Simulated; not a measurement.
# SiO2 (P3_221): Si_i (6-fold void), q = +1, part 2 of 2

How does the lattice of SiO2 (P3_221) respond to Si_i (6-fold void) at charge +1, and which states lie at the filling edge? The model is a cell of 72 host atoms with 1 Si put in.

Plane-wave PAW DFT, PBEsol; relaxation and single points of a defect supercell at fixed charge in a uniform background.

So far: Set-up; Geometry, PBEsol.

## Step 3: Single point on the relaxed structure

Level of this step: plane-wave PAW DFT, PBEsol; single point of a charged defect supercell on the structure relaxed with PBEsol; PAW set soft_1.

Defect states can disperse in a cell of this size, so the energy is taken again at a 2×2×2 shifted mesh, on the relaxed structure. This run also reports how far each state near the gap is spread, and the spin density at the nuclei.

The sampling is now a 2×2×2 shifted mesh.

Input file qp1_M1.point/input.yaml:

```yaml
crystal:
  checkpoint: "../qp1_M1.relax.run"
  host: checkpoint
total_charge: 1
basis:
  ecutwfc: 420
  xc_grid: 2
hamiltonian:
  xc: pbesol
  pseudopotentials: { kind: paw, paw: { folder: soft_1 }, xc_functional: pbe }
kpoints:
  mp_grid: { grid: [2, 2, 2], shift: [0.5, 0.5, 0.5] }
magnetization:
  spin_polarized: true
  initial_magnetization: 1
  spin_locking: { lock_magnetization: hard }
scf:
  occupations: { method: fermi_dirac, width: 0.01 }
  max_iter: 100
output:
  forces: true
  eigenvalues: true
  charged_corrections:
    epsilon: [2.49, 2.49, 2.52]
    static_epsilon: [4.63, 4.63, 4.85]
    defect_position: [0.462931, 0.173328, 0.405135]
  eigenstates: { localisation: true }
  populations: true
  efg: {}
  band_densities: [{ bands: [v1, v1] }, { bands: [c1, c1] }]
  write_density: true
  write_potential: true
  volumetric_format: npy
checkpoint:
  read: "../qp1_M1.relax.run"
  write: "../qp1_M1.point.run"
  compress: false
  write_wavefunctions: false
  write_every: 100000
```

Run with:

```
> dft run input.yaml --threads 4 --pin off --max-ram 7536MiB --backend cpu --events-out ev --progress --plain --runs-dir out
```

Numbers of over 12 decimals in the logs are rounded to 6 here.

The log of the run:

```text
[...]
crystal.checkpoint: the structure is that of <dir>, a `relax` run, at its step 14: its result, under pbesol at a charge of 1 e; 73 atoms read, 0 with a starting moment; crystal.structure_sha256 for this input is
[...]
Crystal: 73 atoms, lattice volume = 923.038 Å³
Basis set: ecut = 420 eV, 18049 PW (Γ), exchange–correlation on 144×144×150 points (8 copies of the dense FFT grid, shifted against one another)
Bands: 267, of which v1, the nominal top of the filled ones, is band 194 counted from 1 (193 counted from 0)
Symmetry: 1 space group operations
[...]
k-points: 4 of 8 (time reversal used)
[...]
Stability of the state it starts from, as read at its close in the collinear treatment: not read negative (Ritz values of 1 − χ₀K, real part plus size of imaginary part, from 1.0 to 1.5, by its mixing steps under no symmetry); [...]
Starting moments: Σ|m| = 1 μB on 73 of 73 sites; this step starts from the density that it was given
[...]
iter 1 solved again at ethr=4.23e-7 eV; its pass at ethr=3.10e-3 eV (dr2=1.64e-3 eV) is discarded
[...]
SCF iter   6: F=-42540.896170 eV  HF=-42540.896170 eV  |F-HF|=2.21e-9  |Δ(HF+E_count)|=  7.35e-10  Δρ=3.57e-7 (↑3.57e-7 ↓3.32e-7)  dr2=3.82e-9  dr2_m=2.00e-10  M=1.000 μB ∫|m|=1.091 μB  ethr=9.27e-12  ⟨swp⟩=9.1  Hψ=12327  notcnv=0
SCF 1 converged in 6 iterations: F = -42540.896170 eV  dr2 = 3.82e-9
[...]
SCF converged after 6 iterations
[...]
Magnetization: 1.0000 μB (194.0000 up, 193.0000 down)
Absolute magnetization: 1.0952 μB (∫|ρ↑−ρ↓|, with the PAW one-centre terms)
[...]
Per-site moments (μB) at R_I (Å): [(9.870657126271324e-6, 0.666790), (2.6698612681401595e-5, 0.665260), (0.00465197, 0.671669), [... 70 left out ...]
Free energy (F): -42540.896170 eV
[...]
Internal energy: -42540.896170 eV  (E = F + TS)
E sigma→0 (E₀):  -42540.896170 eV
Fermi energy:    6.310521 (↑ 7.030724, ↓ 5.238391) eV
[...]
--- Forces (eV/Å), atoms counted from 1 ---
  atom   1  Si     0.00440008    -0.00186933    -0.00094589
  atom   2  Si    -0.00048043    -0.00237864     0.00054170
  atom   3  Si    -0.00731630     0.01270240    -0.00470905
  [... 3 atoms left out ...]
  atom   7  O      0.00040500    -0.01000382    -0.00206819
  [... 1 atom left out ...]
  atom   9  O      0.00663076    -0.00294464    -0.00127349
  [... 1 atom left out ...]
  atom  11  Si     0.00255128    -0.00084456    -0.00193671
  [... 5 atoms left out ...]
  atom  17  O      0.01237102    -0.00248543     0.00415087
  [... 5 atoms left out ...]
  atom  23  O      0.00100056     0.00076254     0.00382002
  [... 13 atoms left out ...]
  atom  37  Si    -0.00320201    -0.00005019     0.00217600
  [... 2 atoms left out ...]
  atom  40  O      0.00467355     0.00169277     0.01264802
  [... 2 atoms left out ...]
  atom  43  O     -0.00818200     0.00079756     0.00800531
  [... 29 atoms left out ...]
  atom  73  Si    -0.01479210     0.00605812    -0.00723794
  max |Σ_I F_I| component: 2.03e-5 eV/Å
--- PAW observables at the nuclei: V_zz in 10²¹ V/m², potentials from the cell's mean, atoms counted from 1 ---
  [... 4 lines on atoms farther from the defect left out ...]
  atom   3  Si V_zz =    +1.431246   η = 0.5318   by run symmetry: allowed
            electrostatic potential = -1354.500052 V   contact ρ = 12817.312026 e/Å³   contact ρ_s (e/Å³): all electrons +0.050906, valence +0.059980
  [... 6 lines on atoms farther from the defect left out ...]
  atom   7  O  V_zz =    +9.020508   η = 0.3571   by run symmetry: allowed
[...]
atom   9  O  V_zz =    +9.396014   η = 0.2393   by run symmetry: allowed
[...]
atom  11  Si V_zz =    +3.823616   η = 0.2666   by run symmetry: allowed
[...]
atom  17  O  V_zz =    -8.399913   η = 0.7203   by run symmetry: allowed
[...]
atom  23  O  V_zz =    +9.945855   η = 0.0463   by run symmetry: allowed
[...]
atom  37  Si V_zz =    +4.150028   η = 0.3586   by run symmetry: allowed
[...]
atom  40  O  V_zz =    -8.393701   η = 0.7226   by run symmetry: allowed
[...]
atom  43  O  V_zz =    +9.941706   η = 0.0515   by run symmetry: allowed
[...]
atom  73  Si V_zz =   -11.974982   η = 0.1720   by run symmetry: allowed
[...]
F Makov-Payne    = n/a  (the rows are of the electrons' constant alone; dft place-levels tells what screens the charge)
[...]
--- Band table (eV; the first three rows and the last of 8) ---
[...]
[... further k-points left out ...]
--- Löwdin populations: 73 sites ---
  site symbol       q [e]    m [muB]
     0     Si      2.2894     0.0000
     1     Si      2.2919     0.0000
     2     Si      2.3816     0.0329
  [... 3 atoms left out ...]
     6      O      6.7125     0.0433
  [... 1 atom left out ...]
     8      O      6.7104     0.0551
  [... 1 atom left out ...]
    10     Si      2.3044     0.0031
  [... 5 atoms left out ...]
    16      O      6.6666     0.0031
  [... 5 atoms left out ...]
    22      O      6.7341     0.0308
  [... 13 atoms left out ...]
    36     Si      2.3096     0.0017
  [... 2 atoms left out ...]
    39      O      6.6663     0.0029
  [... 2 atoms left out ...]
    42      O      6.7341     0.0307
  [... 29 atoms left out ...]
    72     Si      3.4173     0.6010
  spilling = 0.013811 (of n_electrons = 387.000000)
--- Band densities, each state counted as filled ---
  window                                       electrons  max residual (eV)  cut levels
  bands: [v1, v1]                    1.000000 + 1.000000             2.1e-4           0
  bands: [c1, c1]                    1.000000 + 1.000000             3.2e-4           0
```

It took 3 min on 4 threads of Intel Xeon Platinum 8259CL at 2.50GHz (Skylake/Cascade Lake), shared host; peak memory 4.9 GiB; 11 min of CPU time.

Under PBEsol at a 2×2×2 shifted mesh the largest force component on this structure is 0.01 eV/Å.

States next to the filling edge at the first k-point, on the run's own zero (eigenstates.tsv). The participation number counts the atoms that a state is spread over, of 73; bands count from 0.

| spin | band | energy (eV) | occupation | participation | largest share on | share |
| --- | --- | --- | --- | --- | --- | --- |
| down | 187 | 2.386 | 1.00 | 30.4 | O67 | 0.07 |
| down | 188 | 2.419 | 1.00 | 32.0 | O72 | 0.06 |
| down | 189 | 2.477 | 1.00 | 26.8 | O60 | 0.08 |
| down | 190 | 2.525 | 1.00 | 30.3 | O35 | 0.07 |
| down | 191 | 2.565 | 1.00 | 31.0 | O68 | 0.05 |
| down | 192 | 3.724 | 1.00 | 4.8 | Si73 | 0.41 |
| down | 193 | 6.749 | 0.00 | 4.9 | Si73 | 0.42 |
| down | 194 | 8.485 | 0.00 | 6.8 | Si73 | 0.35 |
| down | 195 | 8.614 | 0.00 | 6.4 | Si73 | 0.36 |
| down | 196 | 9.197 | 0.00 | 64.0 | Si73 | 0.05 |
| down | 197 | 9.846 | 0.00 | 55.9 | O27 | 0.03 |
| up | 188 | 2.413 | 1.00 | 32.0 | O72 | 0.06 |
| up | 189 | 2.473 | 1.00 | 26.2 | O60 | 0.08 |
| up | 190 | 2.521 | 1.00 | 30.4 | O35 | 0.07 |
| up | 191 | 2.562 | 1.00 | 30.6 | O35 | 0.05 |
| up | 192 | 3.411 | 1.00 | 5.6 | Si73 | 0.36 |
| up | 193 | 5.858 | 1.00 | 4.7 | Si73 | 0.43 |
| up | 194 | 8.223 | 0.00 | 5.3 | Si73 | 0.41 |
| up | 195 | 8.510 | 0.00 | 6.1 | Si73 | 0.37 |
| up | 196 | 9.150 | 0.00 | 67.9 | Si73 | 0.03 |
| up | 197 | 9.803 | 0.00 | 56.3 | Si73 | 0.05 |
| up | 198 | 9.844 | 0.00 | 59.6 | O51 | 0.03 |

Under PBEsol at the first k-point of a 2×2×2 shifted mesh, the highest filled state is spin up, spread over 5 of 73 atoms, and the lowest empty one, 0.89 eV above it, is spin down, spread over 5 of 73 atoms.

Valence electrons by atom (Löwdin), nearest atoms first, with the excess over far atoms of the same element, which can also hold differences between inequivalent host sites (the log counts sites from 0):

| atom | distance from the centre (Å) | electrons | excess |
| --- | --- | --- | --- |
| Si73 | 0.35 | 3.417 | 1.126 |
| O17 | 1.92 | 6.667 | -0.069 |
| O40 | 1.93 | 6.666 | -0.070 |
| Si3 | 2.34 | 2.382 | 0.090 |
| O9 | 2.46 | 6.710 | -0.026 |
| O23 | 2.51 | 6.734 | -0.002 |
| O7 | 2.56 | 6.713 | -0.023 |
| Si37 | 2.73 | 2.310 | 0.018 |

The largest moments in the atoms' spheres: Si73 0.15, O51 0.05, O9 0.05, O41 0.04, O7 0.04, O23 0.02 μB.

Isotropic hyperfine couplings from the contact spin densities (Fermi contact term with core polarisation, no dipolar part), the largest:

| atom | isotope | distance from the centre (Å) | contact spin density (e/Å³) | A (MHz) |
| --- | --- | --- | --- | --- |
| O23 | 17O | 2.51 | 0.458 | -41.2 |
| O43 | 17O | 2.97 | 0.457 | -41.0 |
| O51 | 17O | 2.99 | 0.336 | -30.1 |
| O9 | 17O | 2.46 | 0.332 | -29.8 |
| O41 | 17O | 3.18 | 0.223 | -20.1 |
| O7 | 17O | 2.56 | 0.216 | -19.4 |
| Si39 | 29Si | 4.09 | 0.0851 | -11.2 |
| Si29 | 29Si | 3.81 | 0.0825 | -10.9 |
| Si47 | 29Si | 2.98 | 0.0688 | -9.1 |
| Si3 | 29Si | 2.34 | 0.0509 | -6.7 |

Spin density in the bc plane at fractional x = 0.463, through the centre, with atoms of O and Si within 0.45 Å of it.

Values in units of 1e-2 e/Å³, 13 rows by 16 columns, each cell a mean:
```
 0.0  0.0  0.0  0.0  0.0  0.0  0.0  0.0  0.0  0.0  0.0  0.0  0.0  0.0  0.0  0.0
 0.0  0.0  0.0  0.0  0.0  0.0  0.0  0.0  0.0  0.0  0.0  0.0  0.0  0.0  0.0  0.0
 0.0  0.0  0.0  0.0  0.0  0.0  0.0  0.0  0.0  0.0  0.0  0.0  0.0  0.0  0.0  0.0
 0.0  0.0  0.0  0.0  0.0  0.0  0.0  0.0  0.0  0.0  0.0  0.0  0.0  0.0  0.0  0.0
 0.0  0.0  0.0  0.0  0.2  0.1  0.0  0.0  0.0  0.0  0.0  0.0  0.0  0.0  0.0  0.0
 0.0 -0.1 -0.1  0.0  0.6  0.6  0.0  0.0  0.0  0.0  0.0  0.0  0.0  0.0  0.0  0.0
-0.3 -1.0 -0.5  0.1 -0.1  0.0  0.0  0.0  0.0  0.0  0.0  0.0  0.0  0.0  0.0  0.0
-0.4  0.4  4.6  4.7  1.3  0.1  0.0  0.0  0.0  0.0  0.0  0.0  0.0  0.0  0.0 -0.1
 0.1  1.9  6.4  5.5  1.3  0.1  0.0  0.0  0.0  0.0  0.0  0.0  0.0  0.0  0.0  0.0
 0.0  0.1  0.3  0.3  0.1  0.1  0.0  0.0  0.0  0.0  0.0  0.0  0.0  0.0  0.0  0.0
 0.0  0.0 -0.1  0.0  0.1  0.1  0.0  0.0  0.0  0.0  0.0  0.0  0.0  0.0  0.0  0.0
 0.0  0.0  0.0  0.0  0.0  0.1  0.1  0.0  0.0  0.0  0.0  0.0  0.0  0.0  0.0  0.0
 0.0  0.0  0.0  0.0  0.0  0.1  0.0  0.0  0.0  0.0  0.0  0.0  0.0  0.0  0.0  0.0
```
Columns run along b (9.9 Å), rows up along c (10.9 Å). Atoms in or near the plane, at fractional coordinates: O at (0.31, 0.06), O at (0.27, 0.55), O at (0.80, 0.07), O at (0.80, 0.55), Si at (0.22, 0.16), Si at (0.24, 0.68), Si at (0.74, 0.17), Si at (0.74, 0.66), Si at (0.18, 0.42).

Valence density in the bc plane at fractional x = 0.463, through the centre, with atoms of O and Si within 0.45 Å of it. It is the smooth field of the valence electrons, not physical close to the nuclei.

Values in e/Å³, 13 rows by 16 columns, each cell a mean:
```
0.0 0.0 0.0 0.0 0.1 0.1 0.1 0.0 0.0 0.0 0.0 0.0 0.1 0.1 0.1 0.0
0.0 0.0 0.0 0.0 0.0 0.1 0.0 0.0 0.0 0.0 0.0 0.0 0.0 0.0 0.0 0.0
0.1 0.2 0.3 0.2 0.2 0.3 0.1 0.0 0.0 0.1 0.2 0.1 0.2 0.2 0.1 0.0
0.1 0.7 1.1 0.4 0.3 0.3 0.1 0.0 0.1 0.4 0.7 0.4 0.3 0.3 0.1 0.0
0.0 0.2 0.4 0.4 0.5 0.3 0.0 0.0 0.0 0.2 0.3 0.3 0.5 0.5 0.1 0.0
0.0 0.0 0.1 0.9 3.7 1.9 0.2 0.0 0.0 0.0 0.1 0.4 2.2 3.4 0.6 0.0
0.1 0.2 0.3 0.6 1.8 0.9 0.1 0.0 0.0 0.0 0.0 0.1 0.7 1.1 0.2 0.0
0.1 0.3 0.3 0.3 0.2 0.1 0.0 0.0 0.0 0.0 0.0 0.0 0.0 0.0 0.0 0.0
0.1 0.2 0.3 0.3 0.3 0.2 0.0 0.0 0.0 0.0 0.1 0.1 0.1 0.1 0.1 0.0
0.0 0.1 0.2 0.3 0.4 0.2 0.0 0.0 0.1 0.3 0.5 0.3 0.3 0.3 0.1 0.0
0.0 0.2 0.4 0.2 0.3 0.2 0.1 0.0 0.1 0.3 0.5 0.3 0.3 0.3 0.1 0.0
0.0 0.1 0.2 0.3 1.4 2.6 0.7 0.1 0.0 0.1 0.2 0.3 1.5 2.3 0.5 0.0
0.0 0.0 0.1 0.2 1.2 3.1 0.8 0.1 0.0 0.0 0.0 0.2 1.3 2.4 0.5 0.1
```
Columns run along b (9.9 Å), rows up along c (10.9 Å). Atoms in or near the plane, at fractional coordinates: O at (0.31, 0.06), O at (0.27, 0.55), O at (0.80, 0.07), O at (0.80, 0.55), Si at (0.22, 0.16), Si at (0.24, 0.68), Si at (0.74, 0.17), Si at (0.74, 0.66), Si at (0.18, 0.42).

Electrostatic potential energy in the bc plane at fractional x = 0.463, through the centre, with atoms of O and Si within 0.45 Å of it. With pseudopotentials it is smooth inside the atoms' cores, unlike the true potential.

Values in eV, 13 rows by 16 columns, each cell a mean:
```
 11  10  10   9   9   9   9  10  11  11  10  10  10  10  10  10
 11  10   9   9  10  10  10  11  11  10  10  10  10  10  10  11
 10   9   7   6   7   8  10  11  11  10   8   7   8   9  11  11
 10   2 -10 -21 -10   5  10  11  11   8  -3 -17 -11   5  10  11
 10   6 -11 -27 -16   4   9  10  10   7 -11 -28 -24   0   9  11
  9   7   3  -5 -27 -13   8  10  10   9   5  -2 -19 -25   5  10
  8   2 -11 -10 -13  -2   9  10  11  10  10   9   3  -2   9  10
  7 -10 -28 -26  -1   7   9  10  11  10  10  10  10  10  10  10
  9   3  -8  -5   4   8  10  10  10  10   9   9  10  10  11  10
 10   7   2  -3   1   7  10  10  10   8   3  -4  -1   6  10  10
 10   5 -17 -24 -21   3   9  10  10   7 -12 -28 -25   1   9  10
 10   6 -11 -22 -22 -18   3  11  10   8  -2 -16 -20 -17   6  11
 10  10   7   5  -5 -19   1  10  11  10   9   8  -4 -15   6  10
```
Columns run along b (9.9 Å; values clipped at the 3rd and 97th percentile), rows up along c (10.9 Å). Atoms in or near the plane, at fractional coordinates: O at (0.31, 0.06), O at (0.27, 0.55), O at (0.80, 0.07), O at (0.80, 0.55), Si at (0.22, 0.16), Si at (0.24, 0.68), Si at (0.74, 0.17), Si at (0.74, 0.66), Si at (0.18, 0.42).

## Step 4: Summary of results

```
charge                                                                 : +1
total moment                                                           : 1.00 μB, locked in the input
energy gained in the first finished relaxation of this state as set up : 5.26 eV, from the start as set up
largest displacement from the places given at the start                : 0.37 Å
neighbours of Si73                                                     : O 1.95, O 1.95, Si 2.63, Si 2.65, O 2.67, O 2.67, O 2.70, O 2.71 Å
highest filled state at the first k-point                              : spin up, spread over 5 of 73 atoms
lowest empty state at the first k-point                                : 0.89 eV above it, spin down, spread over 5 of 73 atoms
largest contact hyperfine coupling                                     : -41 MHz (17O, O23)
```

**Reading.** At charge +1 the cell relaxes by 5.26 eV from its start (a figure that depends in part on that start) in its first finished relaxation; after the last one (PBEsol) atoms stand up to 0.37 Å from the places given at the start; at the first k-point the highest filled state is spread over 5 of 73 atoms and the lowest empty one lies 0.89 eV above it. The energy fell by 5.261 eV from the randomly displaced start; against the sites as typed, O23 ends farthest off, by 0.37 Å, once the mean shift is taken out. Limits: PBEsol makes the gap too small and tends to spread out bound carriers.

[Logs are printed without paths, hosts, clocks, repeated set-up lines and the standing remarks that a program may print on its own settings, such as how far it seeks lower states.]

[Hosts, paths, dates, database ids (printed as entryN), source tags and the programs' standing remarks are cut or masked in the printed files.]

[A defect's name tells the site on which it was built; relaxed atoms can leave that site.]

[For some hosts the program warned that the k-mesh of the response run may be too coarse for force constants and the static dielectric constant; such warnings are not shown here.]
